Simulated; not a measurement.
# Phonon-limited resistivity of CrPdO2 (R-3m), part 4 of 4

Wanted: the electron–phonon coupling λ, α²F(ω) and the phonon-limited resistivity of CrPdO2 (R-3m), on meshes from cheap to dear.

DFT PBEsol, scalar-relativistic, plane waves, PAW.

So far, log mean phonon energy ħω_log, spin up (meV): step 5 (resistivity: q 2×2×2, k 6×6×6, scattering 12×12×12) 24.6. Also resistivity at 300 K (μΩ cm): step 5 34.8. The relaxed cell has a = 2.919, c = 17.927 Å (conventional setting).

### Step 6. Electron–phonon run: q 3×3×3, k 9×9×9, scattering 12×12×12

The next rung changes the q mesh, which sets the reach of the force constants and couplings; the k mesh of the density and its response.

input.yaml

```yaml
crystal:
  lattice:
    - [1.4593995471, 0.8425847214, 5.9758005067]
    - [-1.4593995471, 0.8425847214, 5.9758005067]
    - [0.0, -1.6851694428, 5.9758005067]
  atoms:
    - { symbol: Cr, position: [0.5, 0.5, 0.5], spin: 2.48 }
    - { symbol: Pd, position: [0.0, 0.0, 0.0] }
    - { symbol: O, position: [0.8884321923, 0.8884321923, 0.8884321923] }
    - { symbol: O, position: [0.1115678077, 0.1115678077, 0.1115678077] }
kpoints:
  mp_grid: { grid: [9, 9, 9] }
hamiltonian:
  xc: pbesol
scf:
  occupations: { method: gaussian, width: 0.15 }
output:
  eigenvalues: true
  populations: true
magnetization:
  spin_polarized: true
phonons:
  method: dfpt
  qmesh: [3, 3, 3]
  temperatures: { t_max: 1000, t_step: 50 }
  qpath:
    path:
      - [[0.0, 0.0, 0.0], [0.5, 0.5, 0.5], [0.82007943, 0.17992057, 0.5]]
      - [[0.5, -0.17992057, 0.17992057], [0.5, 0.0, 0.0], [0.0, 0.0, 0.0], [0.33996028, -0.33996028, 0.0]]
      - [[0.66003972, 0.0, 0.33996028], [0.5, 0.0, 0.5], [0.0, 0.0, 0.0]]
    npoints: 10
  electrical_resistivity:
    mesh: [12, 12, 12]
    temperatures: [20.0, 50.0, 80.0, 100.0, 150.0, 200.0, 273.0, 300.0, 400.0, 500.0, 600.0, 800.0]
```

On the command line:

```sh
$ dft run input.yaml --threads 4 --pin off --max-ram 16384MiB --backend cpu --events-out ev --progress --plain --runs-dir out
```

Numbers of over 12 decimals in the logs are rounded to 6 here.

Log:

```text
[...]
Crystal: 4 atoms, lattice volume = 44.089 Å³
Basis set: ecut = 420 eV, 865 PW (Γ), exchange–correlation on 90×90×90 points (8 copies of the dense FFT grid, shifted against one another)
Bands: 28, of which v1, the nominal top of the filled ones, is band 22 counted from 1 (21 counted from 0)
Symmetry: 12 space group operations
[...]
k-points: 85 of 729
[...]
Starting moments: Σ|m| = 2.48 μB on 1 of 4 sites
[...]
SCF 1 converged in 11 iterations: F = -11377.907539 eV  dr2 = 1.57e-8
[...]
SCF iter   9: F=-11377.907539 eV  HF=-11377.907539 eV  |F-HF|=1.82e-12  |Δ(HF+E_count)|=    0.00e0  Δρ=7.08e-9 (↑7.08e-9 ↓3.43e-9)  dr2=6.39e-14  dr2_m=3.76e-15  M=2.834 μB ∫|m|=2.898 μB  ethr=1.00e-12  ⟨swp⟩=3.2  Hψ=15925  notcnv=0
SCF 2 converged in 9 iterations: F = -11377.907539 eV  dr2 = 6.39e-14
[...]
SCF iter   6: F=-11377.907539 eV  HF=-11377.907539 eV  |F-HF|=1.09e-11  |Δ(HF+E_count)|=    0.00e0  Δρ=9.62e-8 (↑8.39e-8 ↓9.62e-8)  dr2=9.65e-12  dr2_m=5.08e-13  M=2.834 μB ∫|m|=2.898 μB  ethr=1.00e-12  ⟨swp⟩=2.0  Hψ=7678  notcnv=0
SCF 3 converged in 6 iterations: F = -11377.907539 eV  dr2 = 9.65e-12
[...]
SCF iter   9: F=-11377.907539 eV  HF=-11377.907539 eV  |F-HF|=1.82e-12  |Δ(HF+E_count)|=    0.00e0  Δρ=5.70e-9 (↑5.70e-9 ↓3.14e-9)  dr2=4.97e-14  dr2_m=2.73e-15  M=2.834 μB ∫|m|=2.898 μB  ethr=1.00e-12  ⟨swp⟩=1.0  Hψ=10200  notcnv=0
SCF 4 converged in 9 iterations: F = -11377.907539 eV  dr2 = 4.97e-14
[...]
SCF converged after 9 iterations
Magnetization: 2.8341 μB (23.4171 up, 20.5829 down)
Absolute magnetization: 2.9008 μB (∫|ρ↑−ρ↓|, with the PAW one-centre terms)
[...]
Per-site moments (μB) at R_I (Å): [(2.257586, 0.805749), (0.012370, 0.825050), (0.00936878, 0.805749), (0.00936878, 0.805749)]
Free energy (F): -11377.907539 eV
[...]
Internal energy: -11377.892339 eV  (E = F + TS)
E sigma→0 (E₀):  -11377.899939 eV
Entropy (-TS):   -0.015201 eV (-3.800 meV/atom)
Fermi energy:    14.127179 eV
[...]
--- Band table (eV; the first three rows and the last of 170) ---
  k-point 0 ↑: bands = [... 18 lower, 11.7292, 12.4816, 12.4816, 12.9774, 12.9774, 13.4275, 16.9316, 17.1964, ... 2 higher]
  k-point 1 ↑: bands = [... 18 lower, 11.9397, 12.3321, 12.4875, 13.1013, 13.2698, 13.4775, 16.8422, 17.1115, ... 2 higher]
  k-point 2 ↑: bands = [... 18 lower, 12.0837, 12.4428, 12.5282, 13.2232, 13.6684, 13.7012, 16.4211, 16.9459, ... 2 higher]
  k-point 84 ↓: bands = [... 18 lower, 11.9431, 13.1397, 13.2771, 15.6309, 15.8739, 16.6621, 17.5766, 18.2352, ... 2 higher]
[...]
ASR residual: 3.422e-5 → 0.000e0 eV/Å²; symmetrization residual: 2.158e-7 eV/Å²
  ASR residual per site (eV/Å²): 3.42e-6 3.42e-5 5.74e-6 5.74e-6
[...]
--- Phonons (arbitrary-q DFPT): 6 irreducible q on the 3×3×3 mesh ---
[...]
interpolated dispersion: 73 rows × 12 modes
[...]
--- Electrical resistivity: potentials and phonons of a 3×3×3 supercell ---
[...]
at the Fermi level of each mesh (of a tensor a third of its trace):
[...]
12×12×12     up              0.8244              2.1878    0.2395    0.2091          41.397
       12×12×12   down              0.4081              2.4158    0.1015    0.1094          26.436
          6×6×6     up              1.1756              1.4122    0.4039    0.3906          44.145
          6×6×6   down              0.3809              1.9204    0.0949    0.1194          30.838
          3×3×3     up              2.7533              2.3023    0.9338    0.8344          35.914
          3×3×3   down              0.3184              2.3935    0.1678    0.1773          16.685
  resistivity on the deck's mesh, µΩ·cm:
[...]
20.00     1.7689e-2              no     2.8314e-3     2.8314e-3     4.7405e-2       3.5797e-2         2.3515e-2
     50.00     9.7807e-1              no     2.6568e-1     2.6568e-1      2.4028e0        1.3611e0         9.8650e-1
     80.00      3.4383e0              no     9.7075e-1     9.7075e-1      8.3733e0        4.1192e0          3.3949e0
    100.00      5.4441e0              no      1.5373e0      1.5373e0      1.3258e1        6.2909e0          5.3517e0
    150.00      1.1244e1              no      3.0825e0      3.0825e0      2.7567e1        1.2678e1          1.0999e1
    200.00      1.8105e1              no      4.7456e0      4.7456e0      4.4825e1        2.0338e1          1.7662e1
    273.00      2.9351e1              no      7.2277e0      7.2277e0      7.3599e1        3.3083e1          2.8554e1
    300.00      3.3695e1              no      8.1342e0      8.1342e0      8.4817e1        3.8128e1          3.2757e1
    400.00      5.0072e1              no      1.1404e1      1.1404e1      1.2741e2        5.8110e1          4.8604e1
    500.00      6.6622e1              no      1.4582e1      1.4582e1      1.7070e2        8.0057e1          6.4632e1
    600.00      8.3265e1              no      1.7724e1      1.7724e1      2.1435e2        1.0378e2          8.0759e1
    800.00      1.1679e2              no      2.4057e1      2.4057e1      3.0227e2        1.5420e2          1.1330e2
[...]
vibrations of 27 cells: unjudged by the run; compare a larger repeat
[...]
--- Löwdin populations: 4 sites ---
  site symbol       q [e]    m [muB]
     0     Cr     12.9288     2.6995
     1     Pd     17.0969     0.0125
     2      O      6.7631     0.0241
     3      O      6.7631     0.0241
  spilling = 0.010182 (of n_electrons = 44.000000)
```

Wall time 63 min (4 threads of Arm Neoverse V1, shared host); peak memory 4.5 GiB; 4.1 h of CPU time.

This step gave:

```
magnetization                                     : 2.834 μB
absolute magnetization                            : 2.901 μB
site moments                                      : 2.258, 0.01237, 0.009369, 0.009369 μB
zero point energy                                 : 0.2737 eV/cell
highest frequency, solved or plainly interpolated : 664.3 cm⁻¹
Debye temperature (second moment)                 : 767 K
resistivity at 300 K                              : 33.7 μΩ cm, mean of the axes
resistivity times mean free path                  : 16.79, 16.79, 80.96 × 10⁻¹⁶ Ω m² (xx, yy, zz)
coupling constant λ, spin up                      : 0.2395
coupling constant λ, spin down                    : 0.1015
log mean phonon energy ħω_log, spin up            : 41.4 meV
log mean phonon energy ħω_log, spin down          : 26.44 meV
density of states at the Fermi level, spin up     : 0.8244 states/eV a spin and cell
density of states at the Fermi level, spin down   : 0.4081 states/eV a spin and cell
transport coupling constant λ_tr, spin up         : 0.1781, 0.1781, 0.2712 (xx, yy, zz)
transport coupling constant λ_tr, spin down       : 0.1078, 0.1078, 0.1126 (xx, yy, zz)
```

Solved on the 3×3×3 mesh alone; all other wavevectors are interpolated. The phonon branches at the labelled points (cm⁻¹):

```tsv
point	branch 1	branch 2	branch 3	branch 4	branch 9	branch 10	branch 11	branch 12
Γ	0	0	0	147	526	526	630	648
halfway	36	36	113	129	516	516	619	658
T	65	65	99	99	498	498	612	664
halfway	111	118	168	186	500	534	600	651
H2	125	135	188	214	506	536	595	622
jump to H0	125	135	188	214	506	536	595	622
halfway	118	145	189	209	498	531	608	615
L	113	149	192	210	489	524	616	617
halfway	90	101	123	187	507	553	618	632
Γ	0	0	0	147	526	526	630	648
halfway	95	115	129	212	511	555	616	625
S0	125	136	188	214	511	535	596	621
jump to S2	125	136	188	214	511	535	596	621
halfway	120	128	179	230	502	530	591	633
F	110	128	175	238	503	520	594	639
halfway	88	98	135	189	515	547	610	641
Γ	0	0	0	147	526	526	630	648
```

One curve a spin channel. Eliashberg function α²F against phonon energy:

```tsv
phonon energy (meV)	α²F up	α²F tr up	α²F down	α²F tr down
5	4.5e-4	2.5e-4	9.1e-4	2.5e-4
10	0.00385	0.00315	0.00598	0.00513
15	0.0519	0.0823	0.0910	0.121
20	0.0180	0.0165	0.00449	0.00431
25	0.00369	0.00352	0.00217	0.00187
30	0.0621	0.0709	0.00807	0.00830
35	0.0354	0.0518	0.00727	0.00785
40	0.00993	0.0084	0.00287	0.00237
45	0.0259	0.0158	0.00209	0.00209
50	0.0741	0.0479	0.00386	0.00510
55	0.00770	0.00975	0.00224	0.00175
60	0.125	0.117	0.0538	0.0418
65	0.216	0.130	0.0356	0.0332
70	0	0	0	0
75	0.229	0.146	0.184	0.177
80	0.186	0.0828	0.0153	0.0108
```

Resistivity, by row:

```tsv
T (K)	ρ_xx (μΩ cm)	ρ_yy	ρ_zz	ρ by Ziman's lowest order, mean	ρ by relaxation times, mean	within 2 % of the coarser mesh
20	0.002831	0.002831	0.0474	0.0358	0.02352	no
50	0.2657	0.2657	2.403	1.361	0.9865	no
80	0.9707	0.9707	8.373	4.119	3.395	no
100	1.537	1.537	13.26	6.291	5.352	no
150	3.083	3.083	27.57	12.68	11	no
200	4.746	4.746	44.82	20.34	17.66	no
273	7.228	7.228	73.6	33.08	28.55	no
300	8.134	8.134	84.82	38.13	32.76	no
400	11.4	11.4	127.4	58.11	48.6	no
500	14.58	14.58	170.7	80.06	64.63	no
600	17.72	17.72	214.3	103.8	80.76	no
800	24.06	24.06	302.3	154.2	113.3	no
```

Some points of the scattering mesh along the symmetry lines, up to three branches each (those of largest λ), at most 39 rows; the frequencies are those of the scattering step, which can differ from the solved and plainly interpolated ones; single rows converge slowly. Mode couplings:

```tsv
q1	q2	q3	branch	ħω (meV)	λ_q	half width (meV)
0.3333	0.3333	0.3333	1	5.96	0.00773	5.32e-4
0.3333	0.3333	0.3333	2	5.96	0.00773	5.32e-4
0.3333	0.3333	0.3333	11	76.28	0.0129	0.145
0.4167	0	0	6	49.51	0.0839	0.398
0.4167	0	0	10	66.5	0.249	2.14
0.4167	0	0	12	76.77	0.141	1.61
0.0833	0	0	3	7.49	0.0453	0.00492
0.0833	0	0	10	65.87	0.0265	0.223
0.0833	0	0	12	80.12	0.0886	1.1
0.3333	0	0.3333	2	14.44	0.0369	0.0149
0.3333	0	0.3333	5	30.69	0.0351	0.0641
0.3333	0	0.3333	11	74.53	0.0152	0.164
```

Largest shares of lambda; single rows converge slowly. Strongest modes:

```tsv
q1	q2	q3	star	branch	ħω (meV)	λ_q	half width (meV)
0.08333	0.08333	-0.5	6	10	65.83	0.4874	4.089
0	0.08333	0.4167	12	10	67.23	0.2421	2.119
0	0.1667	-0.25	12	12	76.56	0.2103	2.386
0.08333	0.1667	-0.4167	12	10	64.84	0.1755	1.429
0	0.08333	-0.3333	12	10	67.73	0.1637	1.453
0	0.1667	-0.1667	6	12	77.56	0.3151	3.67
0.08333	0.3333	-0.08333	12	10	68.15	0.1571	1.412
0	0.08333	-0.5	12	10	65.41	0.157	1.3
```

300 K. The cumulative share of the conductivity by mean free path:

```tsv
mean free path (nm)	along x	along z
2.00	0.00223	0.0527
2.24	0.00276	0.0696
2.51	0.00327	0.0858
3.16	0.00447	0.115
3.55	0.00526	0.125
3.98	0.00617	0.134
4.47	0.00714	0.142
5.01	0.00843	0.152
6.31	0.0122	0.166
7.08	0.0147	0.170
7.94	0.0183	0.176
8.91	0.0237	0.186
10	0.0321	0.201
11.2	0.0444	0.232
14.1	0.0843	0.305
15.8	0.123	0.337
17.8	0.181	0.380
19.9	0.283	0.450
22.4	0.413	0.545
28.2	0.689	0.722
31.6	0.859	0.861
35.5	0.980	0.973
```

Resistivity by mesh:

```tsv
mesh	T (K)	mean rho (μΩ cm)
12x12x12	20	0.01769
12x12x12	300	33.7
12x12x12	800	116.8
6x6x6	20	0.01434
6x6x6	300	40.11
6x6x6	800	144.8
3x3x3	20	0.01043
3x3x3	300	59.67
3x3x3	800	179.9
```

Harmonic mean-square displacement, third of the trace. U eq, by row:

```tsv
T (K)	Cr1 U_eq (Å²)	Pd2 U_eq (Å²)	O3 U_eq (Å²)	O4 U_eq (Å²)
0	0.0013	0.00122	0.00243	0.00243
100	0.00169	0.00193	0.0028	0.0028
300	0.00351	0.00485	0.00453	0.00453
600	0.00665	0.00952	0.00794	0.00794
```

No LO-TO term; unit eigenvectors of the mass-weighted matrix. The modes at Γ (shares of kinetic energy by element, %):

```tsv
mode	frequency (cm⁻¹)	symmetry	Cr %	Pd %	O %
1	0.0	unnamed	27	56	17
2	0.0	unnamed	27	56	17
3	0.0	unnamed	27	56	17
4	146.9	Eu	43	43	13
5	146.9	Eu	43	43	13
6	304.9	A2u	57	39	3
7	466.1	Eg	0	0	100
8	466.1	Eg	0	0	100
9	525.9	Eu	29	1	70
10	525.9	Eu	29	1	70
11	630.2	A2u	15	5	80
12	648.4	A1g	0	0	100
```

Displacements in mode 4 (146.9 cm⁻¹), the largest set to 1:
```
Cr1 -0.11  1.00  0.00
Pd2  0.08 -0.70  0.00
O3  -0.08  0.70  0.00
O4  -0.08  0.70  0.00
```

Displacements in mode 12 (648.4 cm⁻¹), the largest set to 1:
```
Cr1  0.00  0.00  0.00
Pd2  0.00  0.00  0.00
O3   0.00  0.00  1.00
O4   0.00  0.00 -1.00
```

By its own test the run is not converged in the mesh. λ = 0.194 and 33.7 μΩ cm at 300 K, against 0.0852 and 34.8 in the run with q 2×2×2, k 6×6×6, scattering 12×12×12 (+127.6 % and -3.1 %). The run's own test puts 147 % between its two finest meshes on the component of the resistivity at 300 K that moves most, more than that change; on the next coarser mesh the mean ρ changes by +2.6 % between the two runs, against -3.1 % on the finest. By the run's own test λ of one spin channel moves by 69 % between its two finest scattering meshes.

### Step 7. Summary of results

```json
{
 "run": "PBEsol, q 3×3×3, k 9×9×9, scattering 12×12×12",
 "coupling constant λ": "spin up: 0.239; spin down: 0.102",
 "log mean phonon energy ħω_log": "spin up: 41.4 meV; spin down: 26.4 meV",
 "states at the Fermi level": "spin up: 0.824 states/eV/spin/cell; spin down: 0.408 states/eV/spin/cell",
 "resistivity at 300 K": "8.13, 8.13, 84.8 μΩ cm (xx, yy, zz)",
 "Drude plasma energy": "spin up: 2.65, 2.65, 0.604 eV (xx, yy, zz); spin down: 2.86, 2.86, 1.06 eV (xx, yy, zz)",
 "resistivity times mean free path": "16.8, 16.8, 81.0 × 10⁻¹⁶ Ω m² (xx, yy, zz)",
 "change between its two finest scattering meshes": "λ 69 %, resistivity at 300 K 147 %",
 "time of that run": "63 min"
}
```

What this shows: On the last rung that gave a resistivity at the base settings (q 3×3×3, k 9×9×9, scattering 12×12×12), CrPdO2 (R-3m) has λ = 0.19 and a phonon-limited resistivity of 33.7 μΩ cm at 300 K. The Sommerfeld coefficient follows from γ = (π²/3) k_B² N(E_F)(1 + λ) with both spins counted, 3.47 with the factor and 2.91 without (mJ/(mol K²), run with q 3×3×3, k 9×9×9, scattering 12×12×12). The coupling is weak (λ = 0.19), so phonons raise the electrons' mass at the Fermi surface by about 19 % in the mean of the spin channels, weighted by their densities of states, if this value holds on finer meshes. By the run's own test λ moves by 69 % between the two scattering meshes. Values of ρ(T) under 50 K rest on the softest modes, mostly interpolated ones, and are the least sure of the table. Conduction is anisotropic: the resistivity differs by a factor of 10 between the axes. The three lowest branches give 28 % of λ. By the run's own test, which takes the component that moves most, the resistivity at 300 K moves by 147 % between its two finest scattering meshes, so it is not converged. In the run quoted no mode is imaginary at the wavevectors of the 3×3×3 mesh; wavevectors off that mesh are interpolated. Only scattering by harmonic phonons counts; impurities, grain boundaries, magnons and spin disorder and thermal expansion are left out. The magnetic order is the one started from and need not be the ground state.

Comparison with the measured values:

| quantity | measured | q 2×2×2, fine 12×12×12 | q 3×3×3, fine 12×12×12 |
| --- | --- | --- | --- |
| in-plane resistivity at 295 K (computed: phonon part alone; the measured value holds the sample's residual resistivity) (μΩ cm) | 8.2 | 6.47 (-21.1 %) | 7.94 (-3.2 %) |
| Sommerfeld coefficient γ (per mole of PdCrO2) (mJ/(mol K²)) | 1.4 | 1.85 (+32.3 %) | 3.47 (+147.7 %) |

Measured values from arxiv:1504.08104 (2015) and arxiv:0903.5206 (2009).

Verdict: For the in-plane resistivity at 295 K, of the levels listed nearest comes q 3×3×3, fine 12×12×12 (-3.2 %) and farthest q 2×2×2, fine 12×12×12 (-21.1 %). For the Sommerfeld coefficient γ, of the levels listed nearest comes q 2×2×2, fine 12×12×12 (+32.3 %) and farthest q 3×3×3, fine 12×12×12 (+147.7 %). The magnetic state of these runs (an ordered one) need not be that of the sample, so the match is not graded. Limits of convergence are named above.

[Logs are printed without paths, hosts, clocks, repeated set-up lines and the standing remarks that a program may print on its own settings, such as how far it seeks lower states.]

[Hosts, paths, dates, database ids (printed as entryN), source tags and the programs' standing remarks are cut or masked in the printed files.]
